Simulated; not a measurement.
**B_C-B_C in C (Fd-3m), charge 0**

One charge state (0) of a complex in C (Fd-3m), run in a cell of 216 host atoms with 2 B put on sites of the host.

Calculated with an electronic-structure code; plane-wave PAW DFT, LDA; relaxation and single points of a defect supercell.

## 1. The starting structure

The cell holds 216 atoms: 214 C and 2 B. Its edges and angles: a = 10.595 Å, b = 10.595 Å, c = 10.595 Å, α = 90.0°, β = 90.0°, γ = 90.0°. It derives from C (space group Fd-3m). Nearest the centre at fractional (0.375, 0.375, 0.375): B105 at 0.76 Å, B109 at 0.76 Å, C16 at 1.92 Å, C107 at 1.92 Å, C106 at 1.92 Å, C31 at 1.92 Å, C78 at 1.92 Å, C108 at 1.92 Å.

Known beforehand: the electronic dielectric constant, 5.87, and the static one, 5.87, from a response run on this crystal (DFPT, PBEsol) at that run's own cell.

The cell's shortest repeat is 10.6 Å.

## 2. Geometry, LDA

Each atom starts 0.05 Å or so off its site in a random direction: a symmetric start keeps its symmetry, and would miss off-centre moves and Jahn–Teller distortions. Forces are taken at the zone centre alone.

File q0.relax_smeared/input.yaml:

```yaml
crystal:
  lattice:
    - [3.53172939, 0.0, 0.0]
    - [0.0, 3.53172939, 0.0]
    - [0.0, 0.0, 3.53172939]
  atoms:
    - { symbol: C, position: [0.0, 0.0, 0.0] }
    - { symbol: C, position: [0.0, 0.5, 0.5] }
    - { symbol: C, position: [0.5, 0.0, 0.5] }
    - { symbol: C, position: [0.5, 0.5, 0.0] }
    - { symbol: C, position: [0.25, 0.25, 0.25] }
    - { symbol: C, position: [0.25, 0.75, 0.75] }
    - { symbol: C, position: [0.75, 0.25, 0.75] }
    - { symbol: C, position: [0.75, 0.75, 0.25] }
  supercell: [3, 3, 3]
  defects:
    - { substitution: { at: 108, symbol: B } }
    - { substitution: { at: 104, symbol: B } }
basis:
  ecutwfc: 420
  xc_grid: 2
hamiltonian:
  xc: lda
kpoints:
  mp_grid: { grid: [1, 1, 1] }
scf:
  occupations: { method: fermi_dirac, width: 0.01 }
  max_iter: 80
output:
  forces: true
  charged_corrections:
    epsilon: 5.87
    static_epsilon: 5.87
    defect_position: [0.375, 0.375, 0.375]
relax:
  f_tol: 0.01
  max_steps: 80
  random_displacement: { amplitude: 0.05, seed: 8509 }
checkpoint:
  write: "../q0.relax_smeared.run"
  compress: false
  write_wavefunctions: true
  write_every: 100000
```

Run with:

```bash
dft run input.yaml --threads 4 --pin off --max-ram 14131MiB --backend cpu --events-out ev --progress --plain --runs-dir out
```

Numbers of over 12 decimals in the logs are rounded to 6 here.

The program printed:

```text
[... repeated set-up lines and file paths are left out, and long positions are rounded to six places ...]
Engine: dft, aarch64-unknown-linux-gnu
Pseudopotentials: kind: paw
Pseudopotential: C, paw, valence charge 4, recommended cutoff 420 eV (normal), C.paw
Pseudopotential: B, paw, valence charge 3, recommended cutoff 420 eV (normal), B.paw
Functional definition: SPW92
  exchange = slater_x
  correlation = pw_c
Crystal: 216 atoms, lattice volume = 1189.395 Å³
Basis set: ecut = 420 eV, 23127 PW (Γ), exchange–correlation on 144×144×144 points (8 copies of the dense FFT grid, shifted against one another)
Bands: 647, of which v1, the nominal top of the filled ones, is band 431 counted from 1 (430 counted from 0)
Symmetry: 1 space group operations
k-points: 1
Non-local potential: C, projectors of the file, l = 0: 2, l = 1: 2, l = 2: 1
Non-local potential: B, projectors of the file, l = 0: 2, l = 1: 2, l = 2: 1
PAW form: soft (Blöchl's): semilocal exchange-correlation on the pseudo side does not see the compensation charge
PAW frozen core: C, regenerated for the run's functional, and the local potential with it (the file was generated under x = pbe(κ = 0.804, μ = 0.219515), c = pbe(β = 0.066725))
PAW frozen core: B, regenerated for the run's functional, and the local potential with it (the file was generated under x = pbe(κ = 0.804, μ = 0.219515), c = pbe(β = 0.066725))
PAW one-centre angular grid: C, 110 points (default); XC on 64 Gauss nodes
PAW one-centre angular grid: B, 110 points (default); XC on 64 Gauss nodes
Initial density: superposition of atomic densities (neutral atoms: chi_scale 0, normalization atom), corrected by the library's trained network
Initial wavefunctions: pseudopotential atomic-orbital guess
Functional: x = slater, c = lda
SCF iter   1: F=—  HF=-52282.512483 eV  |F-HF|=—  |Δ(HF+E_count)|=         —  Δρ=1.01e-2  dr2=1.07e0  ethr=1.77e-3  ⟨swp⟩=6.0  Hψ=2915  notcnv=0  defer=59
preconditioner: auto → Resta (q_TF=auto, 2.586 Å⁻¹)  ε∞=4.4  [insulator: Δε(μ)=0.383 eV  Ē_g=17.046 eV  σ=0.010 eV  W_gap=1.00  n_scr=364 (ndim 8)  ℏωp=31.6 eV  f_vac=0.000  D(μ)=0.00/eV (n_scr^D=0)  ε∞_Penn≈4.4]
SCF iter   2: F=—  HF=-52282.316664 eV  |F-HF|=—  |Δ(HF+E_count)|=   1.96e-1  Δρ=5.04e-3  dr2=2.61e-1  ethr=1.24e-4  ⟨swp⟩=2.0  Hψ=799  notcnv=0  defer=191
SCF iter   3: F=—  HF=-52282.248950 eV  |F-HF|=—  |Δ(HF+E_count)|=   6.77e-2  Δρ=7.43e-4  dr2=7.56e-3  ethr=3.03e-5  ⟨swp⟩=3.0  Hψ=720  notcnv=0  defer=209
SCF iter   4: F=—  HF=-52282.247343 eV  |F-HF|=—  |Δ(HF+E_count)|=   1.61e-3  Δρ=1.39e-4  dr2=2.37e-4  ethr=8.77e-7  ⟨swp⟩=2.0  Hψ=728  notcnv=0  defer=209
SCF iter   5: F=—  HF=-52282.249251 eV  |F-HF|=—  |Δ(HF+E_count)|=   1.91e-3  Δρ=2.41e-5  dr2=8.77e-6  ethr=2.75e-8  ⟨swp⟩=2.0  Hψ=1076  notcnv=0  defer=209
SCF iter   6: F=-52282.249249 eV  HF=-52282.249249 eV  |F-HF|=2.91e-7  |Δ(HF+E_count)|=   1.81e-6  Δρ=4.48e-6  dr2=3.75e-7  ethr=2.90e-10  ⟨swp⟩=4.0  Hψ=1563  notcnv=0
SCF 1 converged in 6 iterations: F = -52282.249249 eV  dr2 = 3.75e-7
  greatest PAW one-centre occupation: 0.654 electrons in one spin orbital (limit 2), on the C atom at site 30 (counted from 0), in its partial waves of l = 0
relax step   1: F+E_penalty+E_count = -52282.24924920 eV  Δ(F+E_penalty+E_count) = +0.000e0 eV  max|allowed force component| = 3.937e0 eV/Å  Δτ_max = 0.0000 Å  (6 SCF iters, dr2 threshold 2.50e-6 eV, accepted)
[... the SCF cycles and remarks between the steps are left out from here to the last step ...]
relax step   2: F+E_penalty+E_count = -52293.21684167 eV  Δ(F+E_penalty+E_count) = -1.097e1 eV  max|allowed force component| = 2.361e0 eV/Å  Δτ_max = 0.0763 Å  (6 SCF iters, dr2 threshold 1.00e-4 eV, accepted)
relax step   3: F+E_penalty+E_count = -52295.94506458 eV  Δ(F+E_penalty+E_count) = -2.728e0 eV  max|allowed force component| = 1.014e0 eV/Å  Δτ_max = 0.1791 Å  (5 SCF iters, dr2 threshold 1.00e-4 eV, accepted)
relax step   4: F+E_penalty+E_count = -52296.08639570 eV  Δ(F+E_penalty+E_count) = -1.413e-1 eV  max|allowed force component| = 2.589e-1 eV/Å  Δτ_max = 0.0400 Å  (6 SCF iters, dr2 threshold 1.00e-4 eV, accepted)
relax step   5: F+E_penalty+E_count = -52296.09374876 eV  Δ(F+E_penalty+E_count) = -7.353e-3 eV  max|allowed force component| = 6.243e-2 eV/Å  Δτ_max = 0.0138 Å  (6 SCF iters, dr2 threshold 4.37e-6 eV, accepted)
relax step   6: F+E_penalty+E_count = -52296.09558507 eV  Δ(F+E_penalty+E_count) = -1.836e-3 eV  max|allowed force component| = 1.399e-2 eV/Å  Δτ_max = 0.0023 Å  (6 SCF iters, dr2 threshold 2.44e-7 eV, accepted)
SCF iter   1: F=—  HF=-52296.093649 eV  |F-HF|=—  |Δ(HF+E_count)|=         —  Δρ=5.55e-5  dr2=4.12e-5  ethr=2.03e-8  ⟨swp⟩=4.0  Hψ=1477  notcnv=0  defer=209
SCF iter   2: F=—  HF=-52296.095624 eV  |F-HF|=—  |Δ(HF+E_count)|=   1.98e-3  Δρ=2.61e-5  dr2=8.50e-6  ethr=4.78e-9  ⟨swp⟩=2.0  Hψ=794  notcnv=0  defer=209
iter 3 did not close the SCF: its close was put off for the readings that it lacked (scf_convergence_deferred on its scf_iter line)
SCF iter   3: F=-52296.095622 eV  HF=-52296.095622 eV  |F-HF|=5.18e-8  |Δ(HF+E_count)|=   2.18e-6  Δρ=2.64e-6  dr2=7.87e-8  ethr=9.86e-10  ⟨swp⟩=2.0  Hψ=727  notcnv=0  defer=209
iter 4 did not close the SCF: its close was put off for the readings that it lacked (scf_convergence_deferred on its scf_iter line)
SCF iter   4: F=-52296.095622 eV  HF=-52296.095622 eV  |F-HF|=2.90e-9  |Δ(HF+E_count)|=   1.45e-8  Δρ=5.16e-7  dr2=3.82e-9  ethr=9.13e-12  ⟨swp⟩=2.0  Hψ=866  notcnv=0  defer=209
iter 5 did not close the SCF: its close was put off for the readings that it lacked (scf_convergence_deferred on its scf_iter line)
SCF iter   5: F=-52296.095622 eV  HF=-52296.095622 eV  |F-HF|=1.31e-10  |Δ(HF+E_count)|=  9.46e-10  Δρ=1.03e-7  dr2=1.49e-10  ethr=1.00e-12  ⟨swp⟩=2.0  Hψ=613  notcnv=0  defer=209
SCF iter   6: F=-52296.095622 eV  HF=-52296.095622 eV  |F-HF|=1.46e-11  |Δ(HF+E_count)|=  4.37e-11  Δρ=1.93e-8  dr2=5.76e-12  ethr=1.00e-12  ⟨swp⟩=1.0  Hψ=1089  notcnv=0
SCF 7 converged in 6 iterations: F = -52296.095622 eV  dr2 = 5.76e-12
relax step   7: F+E_penalty+E_count = -52296.09562222 eV  Δ(F+E_penalty+E_count) = -3.716e-5 eV  max|allowed force component| = 4.179e-3 eV/Å  Δτ_max = 0.0004 Å  (6 SCF iters, accepted)
NSCF: frozen V_eff on 1 k-points
the band table was solved once a step of the walk had ended and its energy, with any forces and stress, was formed, with the checks that follow a solve (2559 applications of the Hamiltonian). They found nothing against the state; [...]
SCF converged after 6 iterations
Free energy (F): -52296.095622 eV
Harris-Foulkes:  -52296.095622 eV  (|F-HF|=1.46e-11)
Internal energy: -52296.095622 eV  (E = F + TS)
E sigma→0 (E₀):  -52296.095622 eV
Fermi energy:    14.079207 eV
--- Per-component energies (eV) ---
  E_band       = 3890.950191
  E_kinetic    = 20080.972748
  E_local      = -13217.037028  (includes V_loc(G=0)·N_el)
  E_nonlocal   = 5997.093480
  E_hartree    = 2853.884821
  E_xc         = -10470.716988
  E_vxc        = -13033.204417  (∫ρ·V_xc dr)
  E_paw        = -19804.754553  (= ΣΔE_a)
  E_vpaw       = -1644.646052  (= ΣTr[D̂ρ^β])
  E_aug_tail   = 0.001831  (compensation charges beyond the density's cutoff)
  E_ewald      = -37749.077758
  E_core_change = 13.537824  (= ΣΔE_core)
  E_smearing   = -0.000000  (= −TS)
  E_closure    = 0.000000  (closes the sum)
  Σ components = -52296.095622   (vs F -52296.095622, Δ=0.00e0)
--- Forces (eV/Å), atoms counted from 1 ---
  atom   1  C      0.00060381    -0.00003551     0.00015799
  atom   2  C     -0.00069907    -0.00047629    -0.00022135
  [... 13 atoms left out ...]
  atom  16  C      0.00205996     0.00198508     0.00137066
  [... 14 atoms left out ...]
  atom  31  C      0.00092904     0.00138089     0.00290407
  [... 46 atoms left out ...]
  atom  78  C     -0.00170655     0.00065529     0.00129344
  [... 5 atoms left out ...]
  atom  84  C     -0.00021636    -0.00067735    -0.00082128
  [... 3 atoms left out ...]
  atom  88  C     -0.00044129     0.00026989     0.00082366
  [... 16 atoms left out ...]
  atom 105  B     -0.00041515    -0.00392658    -0.00417884
  atom 106  C      0.00159985    -0.00000628    -0.00077279
  atom 107  C     -0.00087043    -0.00218582    -0.00308575
  atom 108  C     -0.00140942    -0.00234189    -0.00166507
  atom 109  B     -0.00037865     0.00295328     0.00302318
  [... 107 atoms left out ...]
  max |Σ_I F_I| component: 2.53e-7 eV/Å
--- Band table (eV) ---
  k-point 0: bands = ["-8.1424", "-7.1374", "-7.1373", "-7.1321", [... 639 left out ...] "24.3957", "24.3958", "24.4044", "24.4070"]
--- Relaxed structure (7 steps of the walk, 7 accepted, 0 SCFs on fresh bases) ---
  F+E_penalty+E_count = -52296.09562222 eV   max|allowed force component| = 4.179e-3 eV/Å
  atoms:
    - { symbol: C, position: [-6.402820111791459e-5, -0.000133, -0.000190] }
    - { symbol: C, position: [-0.000118, 0.166513, 0.166456] }
    [... 13 atoms left out ...]
    - { symbol: C, position: [0.248726, 0.248660, 0.421480] }
    [... 14 atoms left out ...]
    - { symbol: C, position: [0.248729, 0.421537, 0.248602] }
    [... 46 atoms left out ...]
    - { symbol: C, position: [0.421613, 0.248674, 0.248616] }
    [... 5 atoms left out ...]
    - { symbol: C, position: [0.501272, 0.165209, 0.332691] }
    [... 3 atoms left out ...]
    - { symbol: C, position: [0.584604, 0.248535, 0.416936] }
    [... 16 atoms left out ...]
    - { symbol: B, position: [0.323894, 0.323842, 0.323785] }
    - { symbol: C, position: [0.328260, 0.501061, 0.501003] }
    - { symbol: C, position: [0.501145, 0.328200, 0.501019] }
    - { symbol: C, position: [0.501146, 0.501077, 0.328141] }
    - { symbol: B, position: [0.425984, 0.425900, 0.425840] }
    [... 107 atoms left out ...]
```

It took 2.7 min on 4 threads of Arm Neoverse V1, shared host; peak memory 2.4 GiB.

Step by step:

```tsv
step	energy less that of the first step (eV)	largest force component (eV/Å)
1	0.0000	3.9371
2	-10.9676	2.3610
3	-13.6958	1.0143
4	-13.8371	0.2589
5	-13.8445	0.0624
6	-13.8463	0.0140
7	-13.8464	0.0042
```

The atoms that moved most (Å, from the sites as typed, ahead of the random displacement, the mean shift of all atoms taken out):

```tsv
atom	dx	dy	dz	length
B109	0.099	0.099	0.099	0.172
B105	-0.099	-0.099	-0.099	0.172
C16	-0.013	-0.013	0.053	0.056
C31	-0.013	0.053	-0.013	0.056
C106	-0.053	0.013	0.013	0.056
C78	0.053	-0.013	-0.013	0.056
C108	0.013	0.013	-0.053	0.056
C107	0.013	-0.053	0.013	0.056
```

The largest force component ends at 0.0042 eV/Å, within the tolerance of 0.01 eV/Å. The energy fell by 13.85 eV, counted from the randomly displaced start.

Neighbours of the ideal centre at the end:

```tsv
atom	distance (Å)
B109	0.934
B105	0.939
C106	1.952
C107	1.953
C108	1.954
C16	1.956
C31	1.956
C78	1.957
```

(Part 1 of 2 ends here.)

[Logs are printed without paths, hosts, clocks, repeated set-up lines and the standing remarks that a program may print on its own settings, such as how far it seeks lower states.]

[Hosts, paths, dates, database ids (printed as entryN), source tags and the programs' standing remarks are cut or masked in the printed files.]

[A defect's name tells the site on which it was built; relaxed atoms can leave that site.]

[For some hosts the program warned that the k-mesh of the response run may be too coarse for force constants and the static dielectric constant; such warnings are not shown here.]
